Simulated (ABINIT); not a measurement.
# Quasiparticle gap of RbBr (Pm-3m) in ABINIT, part 2 of 3

Wanted: ground state, empty states, screening and self-energy for RbBr (Pm-3m).

ABINIT 10.8.3; LDA and many-body steps on it, plane waves. Known limits of the many-body steps: not at the basis limit; no spin-orbit coupling; coarse k mesh.

So far. Step 2 (Ground state): The gap is indirect, with the least direct gap 0.16 eV higher.

## 3. Bands along the symmetry lines

Level of this step: DFT, LDA, plane waves, norm-conserving pseudopotentials (ABINIT).

Levels along a band path, at the cheap level, show where the edges lie and whether the meshes to come will hold them.

run.abi reads:

```
acell 3*1.0 Angstrom
rprim 
  4.126077300000 0.000000000000 0.000000000000
  0.000000000000 4.126077300000 0.000000000000
  0.000000000000 0.000000000000 4.126077300000
ntypat 2
znucl 37 35
natom 2
typat 1 2
xred 
  0.000000000000 0.000000000000 0.000000000000
  0.500000000000 0.500000000000 0.500000000000
pp_dirpath "pseudos"
pseudos "Rb.upf, Br.upf"
ecut 18
iscf -2
irdden 1
kptopt 0
nkpt 50
kpt 
  0.00000000 0.00000000 0.00000000
  0.00000000 0.06250000 0.00000000
  0.00000000 0.12500000 0.00000000
  0.00000000 0.18750000 0.00000000
  0.00000000 0.25000000 0.00000000
  0.00000000 0.31250000 0.00000000
  0.00000000 0.37500000 0.00000000
  0.00000000 0.43750000 0.00000000
  0.00000000 0.50000000 0.00000000
  0.06250000 0.50000000 0.00000000
  0.12500000 0.50000000 0.00000000
  0.18750000 0.50000000 0.00000000
  0.25000000 0.50000000 0.00000000
  0.31250000 0.50000000 0.00000000
  0.37500000 0.50000000 0.00000000
  0.43750000 0.50000000 0.00000000
  0.50000000 0.50000000 0.00000000
  0.43750000 0.43750000 0.00000000
  0.37500000 0.37500000 0.00000000
  0.31250000 0.31250000 0.00000000
  0.25000000 0.25000000 0.00000000
  0.18750000 0.18750000 0.00000000
  0.12500000 0.12500000 0.00000000
  0.06250000 0.06250000 0.00000000
  0.00000000 0.00000000 0.00000000
  0.06250000 0.06250000 0.06250000
  0.12500000 0.12500000 0.12500000
  0.18750000 0.18750000 0.18750000
  0.25000000 0.25000000 0.25000000
  0.31250000 0.31250000 0.31250000
  0.37500000 0.37500000 0.37500000
  0.43750000 0.43750000 0.43750000
  0.50000000 0.50000000 0.50000000
  0.43750000 0.50000000 0.43750000
  0.37500000 0.50000000 0.37500000
  0.31250000 0.50000000 0.31250000
  0.25000000 0.50000000 0.25000000
  0.18750000 0.50000000 0.18750000
  0.12500000 0.50000000 0.12500000
  0.06250000 0.50000000 0.06250000
  0.00000000 0.50000000 0.00000000
  0.50000000 0.50000000 0.50000000
  0.50000000 0.50000000 0.43750000
  0.50000000 0.50000000 0.37500000
  0.50000000 0.50000000 0.31250000
  0.50000000 0.50000000 0.25000000
  0.50000000 0.50000000 0.18750000
  0.50000000 0.50000000 0.12500000
  0.50000000 0.50000000 0.06250000
  0.50000000 0.50000000 0.00000000
istwfk *1
nband 15
nbdbuf 2
tolwfr 1e-08
nstep 40
prtwf 0
prtvol 0
indata_prefix "in"
outdata_prefix "out"
tmpdata_prefix "tmp"
```

Run with:

```bash
OMP_NUM_THREADS=1 mpirun -n 4 abinit run.abi > log
```

Numbers of over 12 decimals in the logs are rounded to 6 here.

The log of the run:

```text
.Version 10.8.3 of ABINIT. v10.8.2 released Aug 2026.

 Symmetries : space group Pm -3 m (#221); Bravais cP (primitive cubic)
[... echo of the input left out ...]
== DATASET  1 ==================================================================
-   mpi_nproc: 4, omp_nthreads: 1 (-1 if OMP is not activated)

--- !DatasetInfo
iteration_state: {dtset: 1, }
dimensions: {natom: 2, nkpt: 50, mband: 15, nsppol: 1, nspinor: 1, nspden: 1, mpw: 1755, }
cutoff_energies: {ecut:  18.0, pawecutdg:  -1.0, }
electrons: {nelect:   1.60000000E+01, charge:   0.00000000E+00, occopt:   1.00000000E+00, tsmear:   1.00000000E-02, }

 Real(R)+Recip(G) space primitive vectors, cartesian coordinates (Bohr,Bohr^-1):
 R(1)=  7.7971561  0.0000000  0.0000000  G(1)=  0.1282519  0.0000000  0.0000000
 R(2)=  0.0000000  7.7971561  0.0000000  G(2)=  0.0000000  0.1282519  0.0000000
 R(3)=  0.0000000  0.0000000  7.7971561  G(3)=  0.0000000  0.0000000  0.1282519
 Unit cell volume ucvol=  4.7403312E+02 bohr^3
 Angles (23,13,12)=  9.00000000E+01  9.00000000E+01  9.00000000E+01 degrees

 getcut: wavevector=  0.0000  0.0000  0.0000  ngfft=  30  30  30
         ecut(hartree)=     18.000   => boxcut(ratio)=   2.01458

--- Pseudopotential description ------------------------------------------------
- Rb Generated using ONCVPSP code by D. R. Hamann
- 37.00000   9.00000  180309                  znucl, zion, pspdat
12 -1012 2 -1 2226                            pspcod,pspxc,lmax,lloc,mmax
     nproj     2     2     2
  pspatm : epsatm=   34.43095479
         --- l  ekb(1:nproj) -->
             0    9.016699   -0.508289
             1    3.217695   -0.387021
             2    1.152608   -1.054299
 pspatm: atomic psp has been read  and splines computed

- Br Generated using ONCVPSP code by D. R. Hamann
- 35.00000   7.00000  180309                  znucl, zion, pspdat
12 -1012 2 -1 1084                            pspcod,pspxc,lmax,lloc,mmax
     nproj     2     2     2
  pspatm : epsatm=   10.24179696
         --- l  ekb(1:nproj) -->
[...]
pspatm: atomic psp has been read  and splines computed

--------------------------------------------------------------------------------

================================================================================
 prteigrs : about to open file out_EIG
 Non-SCF case, kpt    1 (  0.00000  0.00000  0.00000), residuals and eigenvalues=
  2.39E-09  4.89E-09  1.55E-09  2.73E-09  6.38E-09  1.12E-09  2.26E-09  4.02E-09
  5.20E-09  3.50E-09  6.43E-09  1.19E-09  9.57E-09  2.92E-08  3.44E-06
 -9.2222E-01 -4.6889E-01 -3.3326E-01 -3.3326E-01 -3.3326E-01 -8.1143E-03
 -8.1143E-03 -8.1143E-03  1.3270E-01  1.9317E-01  1.9317E-01  3.5873E-01
[...]
Non-SCF case, kpt    2 (  0.00000  0.06250  0.00000), residuals and eigenvalues=
  9.84E-09  1.83E-09  1.20E-09  2.92E-09  8.92E-09  2.26E-09  3.48E-09  9.28E-09
[...]
2.38E-09  4.81E-09  2.63E-09  2.90E-09  7.72E-09  2.24E-09  3.76E-09  8.81E-09
  5.98E-09  1.49E-09  5.69E-09  4.03E-09  9.21E-09  6.43E-09  1.88E-06
[...]
Non-SCF case, kpt   49 (  0.50000  0.50000  0.06250), residuals and eigenvalues=
[...]
Non-SCF case, kpt   50 (  0.50000  0.50000  0.00000), residuals and eigenvalues=
[...]
-9.2066E-01 -4.6187E-01 -3.4532E-01 -3.4532E-01 -3.3007E-01 -4.1899E-02
 -4.1899E-02 -2.2786E-03  1.8122E-01  2.1664E-01  2.8405E-01  2.8405E-01
[...]
--- !ResultsGS
iteration_state: {dtset: 1, }
comment   : Summary of ground state results
lattice_vectors:
- [  7.7971561,   0.0000000,   0.0000000, ]
- [  0.0000000,   7.7971561,   0.0000000, ]
- [  0.0000000,   0.0000000,   7.7971561, ]
lattice_lengths: [   7.79716,    7.79716,    7.79716, ]
lattice_angles: [ 90.000,  90.000,  90.000, ] # degrees, (23, 13, 12)
lattice_volume:   4.7403312E+02
convergence: {deltae:  0.000E+00, res2:  0.000E+00, residm:  9.977E-09, diffor:  0.000E+00, }
etotal    :  -4.30166251E+01
entropy   :   0.00000000E+00
fermie    :  -2.27857839E-03
cartesian_stress_tensor: null
pressure_GPa: null
xred      :
- [  0.0000E+00,   0.0000E+00,   0.0000E+00, Rb]
- [  5.0000E-01,   5.0000E-01,   5.0000E-01, Br]
cartesian_forces: null
force_length_stats: {min: null, max: null, mean: null, }

 Integrated electronic density in atomic spheres:
 ------------------------------------------------
 Atom  Sphere_radius  Integrated_density
[...]
================================================================================

 ----iterations are completed or convergence reached----

 Mean square residual over all n,k,spin=   49.158E-10; max=  99.771E-10
 reduced coordinates (array xred) for    2 atoms
       0.000000000000      0.000000000000      0.000000000000
       0.500000000000      0.500000000000      0.500000000000

 cartesian coordinates (angstrom) at end:
    1      0.000000     0.000000     0.000000
    2      2.063039     2.063039     2.063039
 length scales=  1.889726125908  1.889726125908  1.889726125908 bohr
              =  1.000000000000  1.000000000000  1.000000000000 angstroms
 prteigrs : about to open file out_EIG
 Eigenvalues (hartree) for nkpt=  50  k points:
 kpt#   1, nband= 15, wtk=  1.00000, kpt=  0.0000  0.0000  0.0000 (reduced coord)
[...]
kpt#   2, nband= 15, wtk=  1.00000, kpt=  0.0000  0.0625  0.0000 (reduced coord)
[...]
kpt#   3, nband= 15, wtk=  1.00000, kpt=  0.0000  0.1250  0.0000 (reduced coord)
[...]
kpt#  49, nband= 15, wtk=  1.00000, kpt=  0.5000  0.5000  0.0625 (reduced coord)
  -0.92067   -0.46172   -0.34521   -0.34521   -0.33057   -0.04233   -0.04233   -0.00486
   0.18407    0.22123    0.28376    0.28376    0.37987    0.37987    0.42383
 kpt#  50, nband= 15, wtk=  1.00000, kpt=  0.5000  0.5000  0.0000 (reduced coord)
  -0.92066   -0.46187   -0.34532   -0.34532   -0.33007   -0.04190   -0.04190   -0.00228
   0.18122    0.21664    0.28405    0.28405    0.38126    0.38127    0.42120

== END DATASET(S) ==============================================================
================================================================================

 -outvars: echo values of variables after computation  --------
            nband          15
             nkpt          50
          spgroup         221
 [... the other variables as echoed above ...]

 Calculation completed.
```

Elapsed: 7 s, on 4 MPI ranks of Arm Neoverse V1, shared host; peak memory 0.24 GiB.

Numbers from this step:

```
gap                        : 3.673 eV
k of the valence top       : 0.5, 0.5, 0
k of the conduction bottom : 0, 0, 0
least direct gap           : 3.832 eV
```

The gap is 3.673 eV, as in the run before at this level.

Electronic bands along the path, in eV, zero at the top of the highest filled band; v1 is the highest filled band, c1 the lowest empty one:

```csv
point,v4,v3,v2,v1,c1,c2,c3,c4
Γ,-9.01,-0.16,-0.16,-0.16,3.67,5.32,5.32,9.82
halfway,-8.98,-1.12,-0.20,-0.20,5.00,5.78,6.54,9.59
X,-8.96,-1.80,-0.24,-0.24,6.62,6.77,7.34,8.49
halfway,-8.94,-1.45,-0.70,-0.12,5.88,6.43,8.07,8.56
M,-8.92,-1.08,-1.08,0.00,4.99,5.96,7.79,7.79
halfway,-8.96,-1.10,-0.70,-0.16,5.58,6.22,7.34,8.60
Γ,-9.01,-0.16,-0.16,-0.16,3.67,5.32,5.32,9.82
halfway,-9.07,-0.89,-0.78,-0.78,6.53,7.24,7.24,7.74
R,-9.25,-1.38,-1.38,-1.38,7.95,7.95,7.95,9.17
halfway,-9.10,-1.33,-0.87,-0.61,6.47,7.13,7.14,8.73
X,-8.96,-1.80,-0.24,-0.24,6.62,6.77,7.34,8.49
jump to R,-9.25,-1.38,-1.38,-1.38,7.95,7.95,7.95,9.17
halfway,-9.09,-1.23,-1.23,-0.78,6.14,7.54,7.76,7.76
M,-8.92,-1.08,-1.08,0.00,4.99,5.96,7.79,7.79
```

The electronic bands as a text plot (rows in eV, shown from -8.0 to 8.6 only):

```
    8.2 |       ++  ++  ++++            ++ ++ +++     +++++ +
    7.5 |     ++++++  ++++  ++          ++++++  ++++    +++++++++
    6.8 |   ++ +++++          +       +++++++    +++++++++  + +
    6.1 |  + ++    +++++++++++++     +              +        + ++
    5.5 |+++++       +  ++++++ ++++++ ++                      ++
    4.8 |  ++         ++      ++     +                          +
    4.1 |++                     ++ ++
    3.4 |                         +
    2.7 |
    2.0 |
    1.3 |
    0.6 |
   -0.1 |*****************************                ****     **
   -0.8 | **       *************     ********     ******    *** *
   -1.4 |   **** ****** ******             ************** ******
   -2.1 |       *                                        *
   -2.8 |
   -3.5 |
   -4.2 |
   -4.9 |
   -5.6 |
   -6.3 |
   -7.0 |
   -7.7 |
         Γ      X      M          Γ            R        X|R     M
```

## 4. Empty states on the mesh, 4×4×4 mesh, 40 bands

The sums over transitions need many empty states on a uniform mesh; this step solves for them.

run.abi reads:

```
acell 3*1.0 Angstrom
rprim 
  4.126077300000 0.000000000000 0.000000000000
  0.000000000000 4.126077300000 0.000000000000
  0.000000000000 0.000000000000 4.126077300000
ntypat 2
znucl 37 35
natom 2
typat 1 2
xred 
  0.000000000000 0.000000000000 0.000000000000
  0.500000000000 0.500000000000 0.500000000000
pp_dirpath "pseudos"
pseudos "Rb.upf, Br.upf"
ecut 18
ngkpt 4 4 4
nshiftk 1
shiftk 0 0 0
kptopt 1
chksymbreak 0
iscf -2
irdden 1
istwfk *1
nband 40
nbdbuf 4
tolwfr 1e-09
nstep 60
prtvol 0
indata_prefix "in"
outdata_prefix "out"
tmpdata_prefix "tmp"
```

The log of the run:

```text
.Version 10.8.3 of ABINIT. v10.8.2 released Aug 2026.

 Symmetries : space group Pm -3 m (#221); Bravais cP (primitive cubic)
[... echo of the input left out ...]
== DATASET  1 ==================================================================
-   mpi_nproc: 4, omp_nthreads: 1 (-1 if OMP is not activated)

--- !DatasetInfo
iteration_state: {dtset: 1, }
dimensions: {natom: 2, nkpt: 10, mband: 40, nsppol: 1, nspinor: 1, nspden: 1, mpw: 1750, }
cutoff_energies: {ecut:  18.0, pawecutdg:  -1.0, }
electrons: {nelect:   1.60000000E+01, charge:   0.00000000E+00, occopt:   1.00000000E+00, tsmear:   1.00000000E-02, }

 Real(R)+Recip(G) space primitive vectors, cartesian coordinates (Bohr,Bohr^-1):
 R(1)=  7.7971561  0.0000000  0.0000000  G(1)=  0.1282519  0.0000000  0.0000000
 R(2)=  0.0000000  7.7971561  0.0000000  G(2)=  0.0000000  0.1282519  0.0000000
 R(3)=  0.0000000  0.0000000  7.7971561  G(3)=  0.0000000  0.0000000  0.1282519
 Unit cell volume ucvol=  4.7403312E+02 bohr^3
 Angles (23,13,12)=  9.00000000E+01  9.00000000E+01  9.00000000E+01 degrees

 getcut: wavevector=  0.0000  0.0000  0.0000  ngfft=  30  30  30
         ecut(hartree)=     18.000   => boxcut(ratio)=   2.01458

--- Pseudopotential description ------------------------------------------------
- Rb Generated using ONCVPSP code by D. R. Hamann
- 37.00000   9.00000  180309                  znucl, zion, pspdat
12 -1012 2 -1 2226                            pspcod,pspxc,lmax,lloc,mmax
     nproj     2     2     2
  pspatm : epsatm=   34.43095479
         --- l  ekb(1:nproj) -->
             0    9.016699   -0.508289
             1    3.217695   -0.387021
             2    1.152608   -1.054299
 pspatm: atomic psp has been read  and splines computed

- Br Generated using ONCVPSP code by D. R. Hamann
- 35.00000   7.00000  180309                  znucl, zion, pspdat
12 -1012 2 -1 1084                            pspcod,pspxc,lmax,lloc,mmax
     nproj     2     2     2
  pspatm : epsatm=   10.24179696
         --- l  ekb(1:nproj) -->
[...]
pspatm: atomic psp has been read  and splines computed

--------------------------------------------------------------------------------

================================================================================
 prteigrs : about to open file out_EIG
 Non-SCF case, kpt    1 (  0.00000  0.00000  0.00000), residuals and eigenvalues=
  9.00E-10  1.12E-10  1.78E-10  6.28E-10  9.93E-10  3.92E-11  1.30E-10  9.27E-10
  9.90E-11  9.55E-11  5.76E-10  5.94E-11  1.92E-10  5.87E-10  6.90E-11  4.35E-10
  3.37E-10  4.24E-10  6.22E-10  4.48E-11  1.01E-10  5.87E-10  2.52E-10  4.37E-10
[...]
-9.2222E-01 -4.6889E-01 -3.3326E-01 -3.3326E-01 -3.3326E-01 -8.1143E-03
 -8.1143E-03 -8.1143E-03  1.3270E-01  1.9317E-01  1.9317E-01  3.5873E-01
  3.5873E-01  3.5873E-01  4.5960E-01  4.5960E-01  5.2619E-01  5.2619E-01
  5.2619E-01  5.6715E-01  5.6715E-01  5.6715E-01  6.0908E-01  6.0908E-01
  6.0908E-01  7.2510E-01  7.9240E-01  8.7118E-01  8.7118E-01  9.4962E-01
  9.4962E-01  9.4962E-01  1.0529E+00  1.0529E+00  1.1246E+00  1.1340E+00
  1.1340E+00  1.1340E+00  1.2003E+00  1.2003E+00
 prteigrs : prtvol=0 or 1, do not print more k-points.

--- !ResultsGS
iteration_state: {dtset: 1, }
comment   : Summary of ground state results
lattice_vectors:
- [  7.7971561,   0.0000000,   0.0000000, ]
- [  0.0000000,   7.7971561,   0.0000000, ]
- [  0.0000000,   0.0000000,   7.7971561, ]
lattice_lengths: [   7.79716,    7.79716,    7.79716, ]
lattice_angles: [ 90.000,  90.000,  90.000, ] # degrees, (23, 13, 12)
lattice_volume:   4.7403312E+02
convergence: {deltae:  0.000E+00, res2:  0.000E+00, residm:  9.967E-10, diffor:  0.000E+00, }
etotal    :  -4.30166251E+01
entropy   :   0.00000000E+00
fermie    :  -2.27857839E-03
cartesian_stress_tensor: null
pressure_GPa: null
xred      :
- [  0.0000E+00,   0.0000E+00,   0.0000E+00, Rb]
- [  5.0000E-01,   5.0000E-01,   5.0000E-01, Br]
cartesian_forces: null
force_length_stats: {min: null, max: null, mean: null, }

 Integrated electronic density in atomic spheres:
 ------------------------------------------------
 Atom  Sphere_radius  Integrated_density
[...]
================================================================================

 ----iterations are completed or convergence reached----

 Mean square residual over all n,k,spin=   40.157E-11; max=  99.673E-11
 reduced coordinates (array xred) for    2 atoms
       0.000000000000      0.000000000000      0.000000000000
       0.500000000000      0.500000000000      0.500000000000

 cartesian coordinates (angstrom) at end:
    1      0.000000     0.000000     0.000000
    2      2.063039     2.063039     2.063039
 length scales=  1.889726125908  1.889726125908  1.889726125908 bohr
              =  1.000000000000  1.000000000000  1.000000000000 angstroms
 prteigrs : about to open file out_EIG
 Eigenvalues (hartree) for nkpt=  10  k points:
 kpt#   1, nband= 40, wtk=  0.01563, kpt=  0.0000  0.0000  0.0000 (reduced coord)
[...]
0.60908    0.72510    0.79240    0.87118    0.87118    0.94962    0.94962    0.94962
   1.05291    1.05291    1.12456    1.13399    1.13399    1.13399    1.20032    1.20032
 prteigrs : prtvol=0 or 1, do not print more k-points.

== END DATASET(S) ==============================================================
================================================================================

 -outvars: echo values of variables after computation  --------
            nband          40
             nkpt          10
          spgroup         221
 [... the other variables as echoed above ...]

 Calculation completed.
```

Elapsed: 6.3 s, on 4 MPI ranks; peak memory 0.23 GiB; 25 s of CPU time.

This step gave:

```
gap                                                           : 3.673 eV
k of the valence top                                          : 0.5, 0.5, 0
k of the conduction bottom                                    : 0, 0, 0
least direct gap                                              : 3.832 eV
k points computed                                             : 10
lowest point of the top converged band, above the valence top : 26.40 eV
```

On this mesh the gap is 3.673 eV.

## 5. Screening, 4×4×4 mesh, 36 bands, screening to 87.1 eV

The RPA dielectric matrix is built and inverted for each q.

This step: RPA screening on LDA, plane waves, norm-conserving pseudopotentials.

Edit run.abi of step 4 so:

```diff
@@ -20,10 +20,11 @@
 chksymbreak 0
-iscf -2
-irdden 1
 istwfk *1
-nband 40
-nbdbuf 4
-tolwfr 1e-09
-nstep 60
-prtvol 0
+occopt 1
+irdwfk 1
+optdriver 3
+nband 36
+ecuteps 3.2
+inclvkb 2
+awtr 1
+symchi 1
 indata_prefix "in"
```

The log of the run:

```text
.Version 10.8.3 of ABINIT. v10.8.2 released Aug 2026.

 Symmetries : space group Pm -3 m (#221); Bravais cP (primitive cubic)
[... echo of the input left out ...]
== DATASET  1 ==================================================================
-   mpi_nproc: 4, omp_nthreads: 1 (-1 if OMP is not activated)

--- !DatasetInfo
iteration_state: {dtset: 1, }
dimensions: {natom: 2, nkpt: 10, mband: 36, nsppol: 1, nspinor: 1, nspden: 1, mpw: 1750, }
cutoff_energies: {ecut:  18.0, pawecutdg:  -1.0, }
electrons: {nelect:   1.60000000E+01, charge:   0.00000000E+00, occopt:   1.00000000E+00, tsmear:   1.00000000E-02, }

 SCREENING: Calculation of the susceptibility and dielectric matrices

 Based on a program developped by R.W. Godby, V. Olevano, G. Onida, and L. Reining.
 Incorporated in ABINIT by V. Olevano, G.-M. Rignanese, and M. Torrent.
.Using double precision arithmetic ; gwpc =  8

[... cell and pseudopotentials left out ...]
--------------------------------------------------------------------------------

 ==== K-mesh for the wavefunctions ====
 Number of points in the irreducible wedge :    10
[... list of points left out ...]
 Together with 48 symmetry operations and time-reversal symmetry
 yields    64 points in the full Brillouin Zone.

 ==== Q-mesh for the screening function ====
 Number of points in the irreducible wedge :    10
[... list of points left out ...]
 Together with 48 symmetry operations and time-reversal symmetry
 yields    64 points in the full Brillouin Zone.

 setmesh: FFT mesh size selected  =    24x   24x   24
          total number of points  =        13824

 vcoul_init : cutoff-mode = AUXILIARY_FUNCTION
 q-points for optical limit:   1
     1)      0.000010    0.000020    0.000030

- screening: taking advantage of time-reversal symmetry
- Maximum band index for partially occupied states nbvw = 8
- Remaining bands to be divided among processors   nbcw = 28
- Number of bands treated by each node ~7

 Number of electrons calculated from density =   16.0000; Expected =   16.0000
 average of density, n =  0.033753
 r_s =    1.9196
 omega_plasma =   17.7219 [eV]

 calculating chi0 at frequencies [eV] :
  1    0.000000E+00    0.000000E+00
  2    0.000000E+00    1.772194E+01

--------------------------------------------------------------------------------
  q-point number  1        q = ( 0.000000, 0.000000, 0.000000) [r.l.u.]
--------------------------------------------------------------------------------
[... chi0 elements left out ...]
 For q-point:  0.000010 0.000020 0.000030
  dielectric constant =   2.8672
  dielectric constant without local fields =   3.3957

  Average fulfillment of the sum rule on Im[epsilon] for q-point    1 :     54.53  [%]
[... wings left out ...]
  q-point number  2        q = ( 0.250000, 0.000000, 0.000000) [r.l.u.]
--------------------------------------------------------------------------------
[... chi0 elements left out ...]
  Average fulfillment of the sum rule on Im[epsilon] for q-point    2 :     80.76  [%]

 [... 8 further q-points ...]
```

Wall time 7.1 s (4 MPI ranks); peak memory 0.42 GiB; 28 s of CPU time.

This step gave:

| Item | Value |
| --- | --- |
| ε∞ with local fields, on this mesh, along the program's q direction | 2.867 |
| the same without local fields | 3.396 |
| plasma frequency | 17.72 eV |
| plane waves in the screening matrix | 123 |

Local fields lower ε∞ by 16 %. On a Γ-centred mesh this coarse the value itself is usually too large, while a short band sum pulls it down.

(Part 2 of 3 ends here.)

[Paths, hosts, dates, memory and timing lines, banners, echoed tables and standing remarks are left out of the program output.]

[Logs are printed without paths, hosts, clocks, repeated set-up lines and the standing remarks that a program may print on its own settings, such as how far it seeks lower states.]

[Runs of the session that timed out or met a known fault of the program may be left out.]

[Hosts, paths, dates, database ids (printed as entryN), source tags and the programs' standing remarks are cut or masked in the printed files.]

[G0W0 gaps are taken among the corrected bands and points alone; a level outside them can change the order at an edge.]

[Where the unnamed code stands beside ABINIT at settings called matched, ABINIT's density can come from a denser mesh and the files from another edition; pairs whose starting gaps differed by over 0.03 eV were left out, so agreement reads better than it is.]
